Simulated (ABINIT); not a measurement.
Planning a run of ABINIT 10.8.3 on KBr (Pm-3m). The input:

```
acell 3*1.0 Angstrom
rprim 
  4.043499000000 0.000000000000 0.000000000000
  0.000000000000 4.043499000000 0.000000000000
  0.000000000000 0.000000000000 4.043499000000
ntypat 2
znucl 19 35
natom 2
typat 1 2
xred 
  0.000000000000 0.000000000000 0.000000000000
  0.500000000000 0.500000000000 0.500000000000
pp_dirpath "pseudos"
pseudos "K.upf, Br.upf"
ecut 32
iscf -2
irdden 1
kptopt 0
nkpt 50
kpt 
  0.00000000 0.00000000 0.00000000
  0.00000000 0.06250000 0.00000000
  0.00000000 0.12500000 0.00000000
  0.00000000 0.18750000 0.00000000
  0.00000000 0.25000000 0.00000000
  0.00000000 0.31250000 0.00000000
  0.00000000 0.37500000 0.00000000
  0.00000000 0.43750000 0.00000000
  0.00000000 0.50000000 0.00000000
  0.06250000 0.50000000 0.00000000
  0.12500000 0.50000000 0.00000000
  0.18750000 0.50000000 0.00000000
  0.25000000 0.50000000 0.00000000
  0.31250000 0.50000000 0.00000000
  0.37500000 0.50000000 0.00000000
  0.43750000 0.50000000 0.00000000
  0.50000000 0.50000000 0.00000000
  0.43750000 0.43750000 0.00000000
  0.37500000 0.37500000 0.00000000
  0.31250000 0.31250000 0.00000000
  0.25000000 0.25000000 0.00000000
  0.18750000 0.18750000 0.00000000
  0.12500000 0.12500000 0.00000000
  0.06250000 0.06250000 0.00000000
  0.00000000 0.00000000 0.00000000
  0.06250000 0.06250000 0.06250000
  0.12500000 0.12500000 0.12500000
  0.18750000 0.18750000 0.18750000
  0.25000000 0.25000000 0.25000000
  0.31250000 0.31250000 0.31250000
  0.37500000 0.37500000 0.37500000
  0.43750000 0.43750000 0.43750000
  0.50000000 0.50000000 0.50000000
  0.43750000 0.50000000 0.43750000
  0.37500000 0.50000000 0.37500000
  0.31250000 0.50000000 0.31250000
  0.25000000 0.50000000 0.25000000
  0.18750000 0.50000000 0.18750000
  0.12500000 0.50000000 0.12500000
  0.06250000 0.50000000 0.06250000
  0.00000000 0.50000000 0.00000000
  0.50000000 0.50000000 0.50000000
  0.50000000 0.50000000 0.43750000
  0.50000000 0.50000000 0.37500000
  0.50000000 0.50000000 0.31250000
  0.50000000 0.50000000 0.25000000
  0.50000000 0.50000000 0.18750000
  0.50000000 0.50000000 0.12500000
  0.50000000 0.50000000 0.06250000
  0.50000000 0.50000000 0.00000000
istwfk *1
nband 15
nbdbuf 2
tolwfr 1e-08
nstep 40
prtwf 0
prtvol 0
indata_prefix "in"
outdata_prefix "out"
tmpdata_prefix "tmp"
```

```sh
OMP_NUM_THREADS=1 mpirun -n 4 abinit run.abi > log
```

Q: How long will it take on 4 MPI ranks of Arm Neoverse V1, shared host, and how much memory?

It took 17 s; on shared hardware allow 8.4 s to 34 s. Peak host memory was 0.29 GiB.

[Paths, hosts, dates, memory and timing lines, banners, echoed tables and standing remarks are left out of the program output.]

[Logs are printed without paths, hosts, clocks, repeated set-up lines and the standing remarks that a program may print on its own settings, such as how far it seeks lower states.]

[Runs of the session that timed out or met a known fault of the program may be left out.]

[Hosts, paths, dates, database ids (printed as entryN), source tags and the programs' standing remarks are cut or masked in the printed files.]

[G0W0 gaps are taken among the corrected bands and points alone; a level outside them can change the order at an edge.]

[Where the unnamed code stands beside ABINIT at settings called matched, ABINIT's density can come from a denser mesh and the files from another edition; pairs whose starting gaps differed by over 0.03 eV were left out, so agreement reads better than it is.]
